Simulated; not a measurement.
## The vacancy V_F (site 1) in YF3 (Pnma) at charge 0

Aim: the structure, spin and electronic states of V_F (site 1) in YF3 (Pnma) with charge 0. The model is a cell of 64 host atoms with 1 F taken out.

Main program and level: unnamed code; plane-wave PAW DFT, LDA; relaxation and single points of a defect supercell.

## Step 1: Starting point

The cell holds 63 atoms: 16 Y and 47 F. Its edges and angles: a = 9.232 Å, b = 9.232 Å, c = 8.528 Å, α = 90.0°, β = 90.0°, γ = 86.1°. It derives from YF3 (space group Pnma). Nearest the centre at fractional (0.365, 0.385, 0.541): Y37 at 2.27 Å, Y1 at 2.29 Å, Y5 at 2.40 Å, F15 at 2.53 Å, F31 at 2.53 Å, F28 at 2.70 Å, F11 at 2.70 Å, F57 at 2.74 Å.

Screening for the image-charge correction: ε∞ = (2.84, 2.78, 2.71), ε0 = (9.26, 9.05, 12.51), computed on the host (DFPT, LDA).

The cell's shortest repeat is 8.5 Å.

Spin is on, and the cell's moment is fixed at 1 μB.

## Step 2: Relaxation, LDA

Each atom starts 0.08 Å or so off its site in a random direction: a symmetric start keeps its symmetry, and would miss off-centre moves and Jahn–Teller distortions. Forces are taken at one point at (¼, ¼, ¼). The electron count is odd, so at least one spin is unpaired; this run locks the moment at 1 μB.

File q0_M1.relax/input.yaml:

```yaml
crystal:
  lattice:
    - [6.30141274, 6.74710323, 0.0]
    - [-6.30141274, 6.74710323, 0.0]
    - [0.0, 0.0, 8.52786762]
  atoms:
    - { symbol: "Y", position: [0.19016963, 0.55983037, 0.46742362] }
    - { symbol: "Y", position: [0.69016963, 0.05983037, 0.46742362] }
    - { symbol: "Y", position: [0.05983037, 0.19016963, 0.21742362] }
    - { symbol: "Y", position: [0.55983037, 0.69016963, 0.21742362] }
    - { symbol: "Y", position: [0.44016963, 0.30983037, 0.28257638] }
    - { symbol: "Y", position: [0.94016963, 0.80983037, 0.28257638] }
    - { symbol: "Y", position: [0.30983037, 0.94016963, 0.03257638] }
    - { symbol: "Y", position: [0.80983037, 0.44016963, 0.03257638] }
    - { symbol: F, position: [0.30147526, 0.1353757, 0.19247466] }
    - { symbol: F, position: [0.80147526, 0.6353757, 0.19247466] }
    - { symbol: F, position: [0.44852474, 0.1146243, 0.44247466] }
    - { symbol: F, position: [0.94852474, 0.6146243, 0.44247466] }
    - { symbol: F, position: [0.3646243, 0.69852474, 0.05752534] }
    - { symbol: F, position: [0.8646243, 0.19852474, 0.05752534] }
    - { symbol: F, position: [0.3853757, 0.55147526, 0.30752534] }
    - { symbol: F, position: [0.8853757, 0.05147526, 0.30752534] }
    - { symbol: F, position: [0.38542103, 0.86457897, 0.29143999] }
    - { symbol: F, position: [0.88542103, 0.36457897, 0.29143999] }
    - { symbol: F, position: [0.36457897, 0.38542103, 0.04143999] }
    - { symbol: F, position: [0.86457897, 0.88542103, 0.04143999] }
    - { symbol: F, position: [0.13542103, 0.11457897, 0.45856001] }
    - { symbol: F, position: [0.63542103, 0.61457897, 0.45856001] }
    - { symbol: F, position: [0.11457897, 0.63542103, 0.20856001] }
    - { symbol: F, position: [0.61457897, 0.13542103, 0.20856001] }
    - { symbol: F, position: [0.1146243, 0.94852474, 0.19247466] }
    - { symbol: F, position: [0.6146243, 0.44852474, 0.19247466] }
    - { symbol: F, position: [0.1353757, 0.80147526, 0.44247466] }
    - { symbol: F, position: [0.6353757, 0.30147526, 0.44247466] }
    - { symbol: F, position: [0.05147526, 0.3853757, 0.05752534] }
    - { symbol: F, position: [0.55147526, 0.8853757, 0.05752534] }
    - { symbol: F, position: [0.19852474, 0.3646243, 0.30752534] }
    - { symbol: F, position: [0.69852474, 0.8646243, 0.30752534] }
    - { symbol: "Y", position: [0.19016963, 0.55983037, 0.96742362] }
    - { symbol: "Y", position: [0.69016963, 0.05983037, 0.96742362] }
    - { symbol: "Y", position: [0.05983037, 0.19016963, 0.71742362] }
    - { symbol: "Y", position: [0.55983037, 0.69016963, 0.71742362] }
    - { symbol: "Y", position: [0.44016963, 0.30983037, 0.78257638] }
    - { symbol: "Y", position: [0.94016963, 0.80983037, 0.78257638] }
    - { symbol: "Y", position: [0.30983037, 0.94016963, 0.53257638] }
    - { symbol: "Y", position: [0.80983037, 0.44016963, 0.53257638] }
    - { symbol: F, position: [0.30147526, 0.1353757, 0.69247466] }
    - { symbol: F, position: [0.80147526, 0.6353757, 0.69247466] }
    - { symbol: F, position: [0.44852474, 0.1146243, 0.94247466] }
    - { symbol: F, position: [0.94852474, 0.6146243, 0.94247466] }
    - { symbol: F, position: [0.3646243, 0.69852474, 0.55752534] }
    - { symbol: F, position: [0.8646243, 0.19852474, 0.55752534] }
    - { symbol: F, position: [0.3853757, 0.55147526, 0.80752534] }
    - { symbol: F, position: [0.8853757, 0.05147526, 0.80752534] }
    - { symbol: F, position: [0.38542103, 0.86457897, 0.79143999] }
    - { symbol: F, position: [0.88542103, 0.36457897, 0.79143999] }
    - { symbol: F, position: [0.86457897, 0.88542103, 0.54143999] }
    - { symbol: F, position: [0.13542103, 0.11457897, 0.95856001] }
    - { symbol: F, position: [0.63542103, 0.61457897, 0.95856001] }
    - { symbol: F, position: [0.11457897, 0.63542103, 0.70856001] }
    - { symbol: F, position: [0.61457897, 0.13542103, 0.70856001] }
    - { symbol: F, position: [0.1146243, 0.94852474, 0.69247466] }
    - { symbol: F, position: [0.6146243, 0.44852474, 0.69247466] }
    - { symbol: F, position: [0.1353757, 0.80147526, 0.94247466] }
    - { symbol: F, position: [0.6353757, 0.30147526, 0.94247466] }
    - { symbol: F, position: [0.05147526, 0.3853757, 0.55752534] }
    - { symbol: F, position: [0.55147526, 0.8853757, 0.55752534] }
    - { symbol: F, position: [0.19852474, 0.3646243, 0.80752534] }
    - { symbol: F, position: [0.69852474, 0.8646243, 0.80752534] }
  host:
    repeats: [1, 1, 2]
    atoms:
      - { symbol: "Y", position: [0.19016963, 0.55983037, 0.93484723] }
      - { symbol: "Y", position: [0.69016963, 0.05983037, 0.93484723] }
      # ... 30 more atoms of the perfect host
basis:
  ecutwfc: 420
  xc_grid: 2
hamiltonian:
  xc: lda
kpoints:
  mp_grid: { grid: [1, 1, 1], shift: [0.25, 0.25, 0.25] }
magnetization:
  spin_polarized: true
  initial_magnetization: 1
  spin_locking: { lock_magnetization: hard }
scf:
  occupations: { method: fixed }
  max_iter: 80
output:
  forces: true
  charged_corrections:
    epsilon: [2.84, 2.78, 2.71]
    static_epsilon: [9.26, 9.05, 12.51]
    defect_position: [0.364083, 0.385917, 0.542989]
relax:
  f_tol: 0.02
  max_steps: 80
  random_displacement: { amplitude: 0.08, seed: 184 }
checkpoint:
  write: "../q0_M1.relax.run"
  compress: false
  write_wavefunctions: true
  write_every: 100000
```

The run is started by

```sh
$ dft run input.yaml --threads 4 --pin off --max-ram 6594MiB --backend cpu --events-out ev --progress --plain --runs-dir out
```

Numbers of over 12 decimals in the logs are rounded to 6 here.

What it wrote:

```text
[... repeated set-up lines and file paths are left out, and long positions are rounded to six places ...]
Engine: dft, aarch64-unknown-linux-gnu
Pseudopotentials: kind: paw
Pseudopotential: Y, paw, valence charge 11, recommended cutoff 420 eV (normal), Y.paw
Pseudopotential: F, paw, valence charge 7, recommended cutoff 420 eV (normal), F.paw
Functional definition: SPW92
  exchange = slater_x
  correlation = pw_c
Crystal: 63 atoms, lattice volume = 725.146 Å³
Basis set: ecut = 420 eV, 14155 PW (Γ), exchange–correlation on 128×128×120 points (8 copies of the dense FFT grid, shifted against one another)
Bands: 316, of which v1, the nominal top of the filled ones, is band 253 counted from 1 (252 counted from 0)
Symmetry: 1 space group operations
k-points: 1
Non-local potential: Y, projectors of the file, l = 0: 3, l = 1: 2, l = 2: 2, l = 3: 1
Non-local potential: F, projectors of the file, l = 0: 2, l = 1: 2, l = 2: 1
PAW form: soft (Blöchl's): semilocal exchange-correlation on the pseudo side does not see the compensation charge
PAW frozen core: Y, regenerated for the run's functional, and the local potential with it (the file was generated under x = pbe(κ = 0.804, μ = 0.219515), c = pbe(β = 0.066725))
PAW frozen core: F, regenerated for the run's functional, and the local potential with it (the file was generated under x = pbe(κ = 0.804, μ = 0.219515), c = pbe(β = 0.066725))
PAW one-centre angular grid: Y, 590 points (default); XC on 64 Gauss nodes
PAW one-centre angular grid: F, 110 points (default); XC on 64 Gauss nodes
Initial density: superposition of atomic densities (chi_scale 0.1, normalization cell, long waves kept (reshape's long-wave potential 0.24 eV rms))
Starting moments: Σ|m| = 1 μB on 63 of 63 sites
Initial wavefunctions: pseudopotential atomic-orbital guess
Functional: x = slater, c = lda
SCF iter   1: F=—  HF=-97393.356297 eV  |F-HF|=—  |Δ(HF+E_count)|=         —  Δρ=5.69e-2 (↑5.69e-2 ↓5.52e-2)  dr2=8.67e1  dr2_m=7.72e-2  M=1.000 μB ∫|m|=1.066 μB  β_m=0.30  ethr=3.10e-3  ⟨swp⟩=5.0  Hψ=1836  notcnv=0  defer=122
preconditioner: auto → Resta (q_TF=auto, 2.569 Å⁻¹)  ε∞=4.4  [insulator: Δε(μ)=1.627 eV  Ē_g=16.296 eV  n_scr=202 (ndim 8)  ℏωp=30.0 eV  f_vac=0.000  ε∞_Penn≈4.4]
spin=Collinear: Resta preconditioning applied to the charge; magnetization (m = ρ↑ − ρ↓) channel mixes plain (no charge-response kernel on spin).
SCF iter   2: F=—  HF=-97374.314784 eV  |F-HF|=—  |Δ(HF+E_count)|=    1.90e1  Δρ=2.33e-2 (↑2.33e-2 ↓2.25e-2)  dr2=2.13e1  dr2_m=4.36e-2  M=1.000 μB ∫|m|=1.052 μB  β_m=0.41  ethr=3.10e-3  ⟨swp⟩=3.0  Hψ=1042  notcnv=0  defer=123
SCF iter   3: F=—  HF=-97368.258815 eV  |F-HF|=—  |Δ(HF+E_count)|=    6.06e0  Δρ=9.23e-3 (↑9.13e-3 ↓9.23e-3)  dr2=4.32e0  dr2_m=1.02e-2  M=1.000 μB ∫|m|=1.051 μB  β_m=0.61  ethr=3.10e-3  ⟨swp⟩=3.0  Hψ=1107  notcnv=0  defer=122
SCF iter   4: F=—  HF=-97366.623905 eV  |F-HF|=—  |Δ(HF+E_count)|=    1.63e0  Δρ=2.97e-3 (↑2.91e-3 ↓2.97e-3)  dr2=2.06e-1  dr2_m=3.39e-4  M=1.000 μB ∫|m|=1.021 μB  β_m=0.75  ethr=8.55e-4  ⟨swp⟩=3.5  Hψ=1206  notcnv=0  defer=123
SCF iter   5: F=—  HF=-97366.607545 eV  |F-HF|=—  |Δ(HF+E_count)|=   1.64e-2  Δρ=1.93e-3 (↑1.93e-3 ↓1.91e-3)  dr2=6.96e-2  dr2_m=2.13e-5  M=1.000 μB ∫|m|=1.016 μB  β_m=0.66  ethr=4.09e-5  ⟨swp⟩=4.0  Hψ=966  notcnv=0  defer=123
SCF iter   6: F=—  HF=-97366.595894 eV  |F-HF|=—  |Δ(HF+E_count)|=   1.17e-2  Δρ=3.52e-4 (↑3.24e-4 ↓3.52e-4)  dr2=3.51e-3  dr2_m=1.83e-5  M=1.000 μB ∫|m|=1.015 μB  β_m=0.83  ethr=1.38e-5  ⟨swp⟩=3.5  Hψ=998  notcnv=0  defer=123
SCF iter   7: F=—  HF=-97366.598244 eV  |F-HF|=—  |Δ(HF+E_count)|=   2.35e-3  Δρ=1.14e-4 (↑1.12e-4 ↓1.14e-4)  dr2=2.65e-4  dr2_m=1.90e-6  M=1.000 μB ∫|m|=1.014 μB  β_m=0.92  ethr=6.95e-7  ⟨swp⟩=3.0  Hψ=930  notcnv=0  defer=123
SCF iter   8: F=—  HF=-97366.598307 eV  |F-HF|=—  |Δ(HF+E_count)|=   6.36e-5  Δρ=1.09e-4 (↑1.08e-4 ↓1.09e-4)  dr2=1.88e-4  dr2_m=5.52e-8  M=1.000 μB ∫|m|=1.014 μB  β_m=0.72  ethr=5.25e-8  ⟨swp⟩=2.0  Hψ=1070  notcnv=0  defer=123
SCF iter   9: F=-97366.598256 eV  HF=-97366.598256 eV  |F-HF|=5.31e-7  |Δ(HF+E_count)|=   5.09e-5  Δρ=1.24e-5 (↑1.20e-5 ↓1.24e-5)  dr2=4.56e-6  dr2_m=3.52e-8  M=1.000 μB ∫|m|=1.014 μB  ethr=1.98e-9  ⟨swp⟩=2.0  Hψ=2009  notcnv=0
SCF 1 converged in 9 iterations: F = -97366.598256 eV  dr2 = 4.56e-6
  greatest PAW one-centre occupation: 0.993 electrons in one spin orbital (limit 2), on the Y atom at site 34 (counted from 0), in its partial waves of l = 0
relax step   1: F+E_penalty+E_count = -97366.59825582 eV  Δ(F+E_penalty+E_count) = +0.000e0 eV  max|allowed force component| = 2.113e0 eV/Å  Δτ_max = 0.0000 Å  (9 SCF iters, dr2 threshold 1.00e-5 eV, accepted)
[... the SCF cycles and remarks between the steps are left out from here to the last step ...]
relax step   2: F+E_penalty+E_count = -97368.23524426 eV  Δ(F+E_penalty+E_count) = -1.637e0 eV  max|allowed force component| = 1.167e0 eV/Å  Δτ_max = 0.1508 Å  (6 SCF iters, dr2 threshold 1.00e-4 eV, accepted)
relax step   3: F+E_penalty+E_count = -97368.69844572 eV  Δ(F+E_penalty+E_count) = -4.632e-1 eV  max|allowed force component| = 6.761e-2 eV/Å  Δτ_max = 0.0770 Å  (5 SCF iters, dr2 threshold 8.52e-5 eV, accepted)
relax step   4: F+E_penalty+E_count = -97368.70250557 eV  Δ(F+E_penalty+E_count) = -4.060e-3 eV  max|allowed force component| = 2.395e-2 eV/Å  Δτ_max = 0.0167 Å  (6 SCF iters, accepted)
SCF iter   1: F=—  HF=-97368.701406 eV  |F-HF|=—  |Δ(HF+E_count)|=         —  Δρ=9.32e-5 (↑9.32e-5 ↓8.95e-5)  dr2=1.54e-4  dr2_m=1.59e-6  M=1.000 μB ∫|m|=1.013 μB  β_m=0.30  ethr=2.64e-7  ⟨swp⟩=4.5  Hψ=1296  notcnv=0  defer=123
SCF iter   2: F=—  HF=-97368.701375 eV  |F-HF|=—  |Δ(HF+E_count)|=   3.07e-5  Δρ=6.23e-5 (↑6.23e-5 ↓5.96e-5)  dr2=6.79e-5  dr2_m=7.74e-7  M=1.000 μB ∫|m|=1.013 μB  β_m=0.58  ethr=3.04e-8  ⟨swp⟩=1.0  Hψ=676  notcnv=0  defer=112
SCF iter   3: F=—  HF=-97368.702680 eV  |F-HF|=—  |Δ(HF+E_count)|=   1.30e-3  Δρ=8.40e-6 (↑8.40e-6 ↓8.15e-6)  dr2=1.18e-6  dr2_m=9.02e-9  M=1.000 μB ∫|m|=1.013 μB  β_m=0.66  ethr=1.34e-8  ⟨swp⟩=2.0  Hψ=973  notcnv=0  defer=112
SCF iter   4: F=—  HF=-97368.702680 eV  |F-HF|=—  |Δ(HF+E_count)|=   1.47e-7  Δρ=3.61e-6 (↑3.61e-6 ↓3.58e-6)  dr2=2.42e-7  dr2_m=7.95e-10  M=1.000 μB ∫|m|=1.013 μB  β_m=0.66  ethr=2.35e-10  ⟨swp⟩=2.5  Hψ=996  notcnv=0  defer=112
SCF iter   5: F=-97368.702680 eV  HF=-97368.702680 eV  |F-HF|=3.29e-9  |Δ(HF+E_count)|=   5.26e-8  Δρ=8.09e-7 (↑7.50e-7 ↓8.09e-7)  dr2=1.37e-8  dr2_m=2.57e-10  M=1.000 μB ∫|m|=1.013 μB  ethr=1.98e-11  ⟨swp⟩=3.5  Hψ=1622  notcnv=0
SCF 5 converged in 5 iterations: F = -97368.702680 eV  dr2 = 1.37e-8
relax step   5: F+E_penalty+E_count = -97368.70268002 eV  Δ(F+E_penalty+E_count) = -1.745e-4 eV  max|allowed force component| = 2.826e-3 eV/Å  Δτ_max = 0.0036 Å  (5 SCF iters, accepted)
NSCF: frozen V_eff on 1 k-points
the band table was solved once a step of the walk had ended and its energy, with any forces and stress, was formed, with the checks that follow a solve (2633 applications of the Hamiltonian). They found nothing against the state; [...]
SCF converged after 5 iterations
Magnetization: 1.0000 μB (253.0000 up, 252.0000 down)
Absolute magnetization: 1.0143 μB (∫|ρ↑−ρ↓|, with the PAW one-centre terms)
Spin contamination: 0.0005 ħ² per cell (⟨S²⟩ above its minimum at these occupations)
Per-site moments (μB) at R_I (Å): [(0.055738, 0.927590), (0.000256343, 0.931501), (0.000455947, 0.930391), [... 60 left out ...]
Free energy (F): -97368.702680 eV
Harris-Foulkes:  -97368.702680 eV  (|F-HF|=3.29e-9)
Internal energy: -97368.702680 eV  (E = F + TS)
E sigma→0 (E₀):  -97368.702680 eV
Fermi energy:    11.527780 (↑ 11.527780, ↓ 5.628164) eV
--- Per-component energies (eV) ---
  E_band       = -2429.738183
  E_kinetic    = 14586.624552
  E_local      = -32093.851408  (includes V_loc(G=0)·N_el)
  E_nonlocal   = 4416.959945
  E_hartree    = 11348.817352
  E_xc         = -6451.860018
  E_vxc        = -7972.848684  (∫ρ·V_xc dr)
  E_paw        = -52410.873704  (= ΣΔE_a)
  E_vpaw       = -4064.353278  (= ΣTr[D̂ρ^β])
  E_aug_tail   = 0.095146  (compensation charges beyond the density's cutoff)
  E_ewald      = -36775.210749
  E_core_change = 10.596203  (= ΣΔE_core)
  E_smearing   = -0.000000  (= −TS)
  E_closure    = 0.000000  (closes the sum)
  Σ components = -97368.702680   (vs F -97368.702680, Δ=0.00e0)
--- Forces (eV/Å), atoms counted from 1 ---
  atom   1  Y     -0.00282586    -0.00049164    -0.00008837
  atom   2  Y      0.00015809     0.00027040    -0.00073780
  [... 2 atoms left out ...]
  atom   5  Y     -0.00014083    -0.00030656    -0.00054343
  [... 5 atoms left out ...]
  atom  11  F     -0.00078125     0.00034787     0.00099632
  [... 3 atoms left out ...]
  atom  15  F      0.00024663    -0.00046376     0.00078551
  [... 12 atoms left out ...]
  atom  28  F     -0.00046857    -0.00074562     0.00044046
  [... 2 atoms left out ...]
  atom  31  F      0.00053188     0.00071745     0.00057177
  [... 5 atoms left out ...]
  atom  37  Y      0.00016611    -0.00021617     0.00004339
  [... 3 atoms left out ...]
  atom  41  F      0.00028559     0.00007877    -0.00087550
  [... 15 atoms left out ...]
  atom  57  F      0.00015129    -0.00019875    -0.00062430
  [... 4 atoms left out ...]
  atom  62  F      0.00057614     0.00055176    -0.00075090
  [... 1 atom left out ...]
  max |Σ_I F_I| component: 4.35e-5 eV/Å
--- Band table (eV) ---
  k-point 0 ↑: bands = ["-32.4958", "-32.4815", "-32.4736", "-32.4709", [... 308 left out ...] "15.9814", "16.0116", "16.0529", "16.0799"]
  k-point 0 ↓: bands = ["-32.4949", "-32.4807", "-32.4733", "-32.4704", [... 308 left out ...] "16.0000", "16.0299", "16.0668", "16.0971"]
--- Relaxed structure (5 steps of the walk, 5 accepted, 0 SCFs on fresh bases) ---
  F+E_penalty+E_count = -97368.70268002 eV   max|allowed force component| = 2.826e-3 eV/Å
  atoms:
    - { symbol: Y, position: [0.188789, 0.561967, 0.466158] }
    - { symbol: Y, position: [0.690100, 0.060662, 0.468165] }
    [... 2 atoms left out ...]
    - { symbol: Y, position: [0.442343, 0.308428, 0.278138] }
    [... 5 atoms left out ...]
    - { symbol: F, position: [0.448431, 0.115597, 0.441853] }
    [... 3 atoms left out ...]
    - { symbol: F, position: [0.387201, 0.549189, 0.312508] }
    [... 12 atoms left out ...]
    - { symbol: F, position: [0.635160, 0.302328, 0.441862] }
    [... 2 atoms left out ...]
    - { symbol: F, position: [0.201545, 0.363620, 0.312364] }
    [... 5 atoms left out ...]
    - { symbol: Y, position: [0.440401, 0.310354, 0.785828] }
    [... 3 atoms left out ...]
    - { symbol: F, position: [0.302575, 0.137658, 0.691735] }
    [... 15 atoms left out ...]
    - { symbol: F, position: [0.613126, 0.448181, 0.691736] }
    [... 4 atoms left out ...]
    - { symbol: F, position: [0.198584, 0.365607, 0.806981] }
    [... 1 atom left out ...]
```

Wall time 99 s (4 threads of Arm Neoverse V2, shared host); peak memory 2.5 GiB; 6.5 min of CPU time.

The steps of the relaxation:

| step | energy less that of the first step (eV) | largest force component (eV/Å) |
| --- | --- | --- |
| 1 | 0.0000 | 2.1125 |
| 2 | -1.6370 | 1.1674 |
| 3 | -2.1002 | 0.0676 |
| 4 | -2.1043 | 0.0240 |
| 5 | -2.1044 | 0.0028 |

The atoms that moved most (Å, from the sites as typed, ahead of the random displacement, the mean shift of all atoms taken out):

| atom | dx | dy | dz | length |
| --- | --- | --- | --- | --- |
| F15 | 0.030 | -0.008 | 0.040 | 0.051 |
| F31 | 0.029 | 0.008 | 0.039 | 0.049 |
| Y5 | 0.026 | 0.000 | -0.040 | 0.048 |
| F24 | 0.033 | 0.000 | 0.003 | 0.033 |
| Y37 | 0.002 | 0.000 | 0.025 | 0.025 |
| F19 | -0.023 | 0.000 | -0.006 | 0.023 |
| Y1 | -0.019 | 0.000 | -0.013 | 0.023 |
| F41 | -0.004 | 0.018 | -0.009 | 0.020 |

The largest force component ends at 0.0028 eV/Å, within the tolerance of 0.02 eV/Å. The energy fell by 2.10 eV, counted from the randomly displaced start.

Neighbours of the ideal centre at the end:

| atom | distance (Å) |
| --- | --- |
| Y37 | 2.291 |
| Y1 | 2.311 |
| Y5 | 2.448 |
| F31 | 2.483 |
| F15 | 2.487 |
| F11 | 2.695 |
| F28 | 2.700 |
| F41 | 2.717 |
| F57 | 2.725 |
| F62 | 2.747 |
| F47 | 2.753 |

(Part 1 of 2 ends here.)

[Logs are printed without paths, hosts, clocks, repeated set-up lines and the standing remarks that a program may print on its own settings, such as how far it seeks lower states.]

[Hosts, paths, dates, database ids (printed as entryN), source tags and the programs' standing remarks are cut or masked in the printed files.]

[A defect's name tells the site on which it was built; relaxed atoms can leave that site.]

[For some hosts the program warned that the k-mesh of the response run may be too coarse for force constants and the static dielectric constant; such warnings are not shown here.]
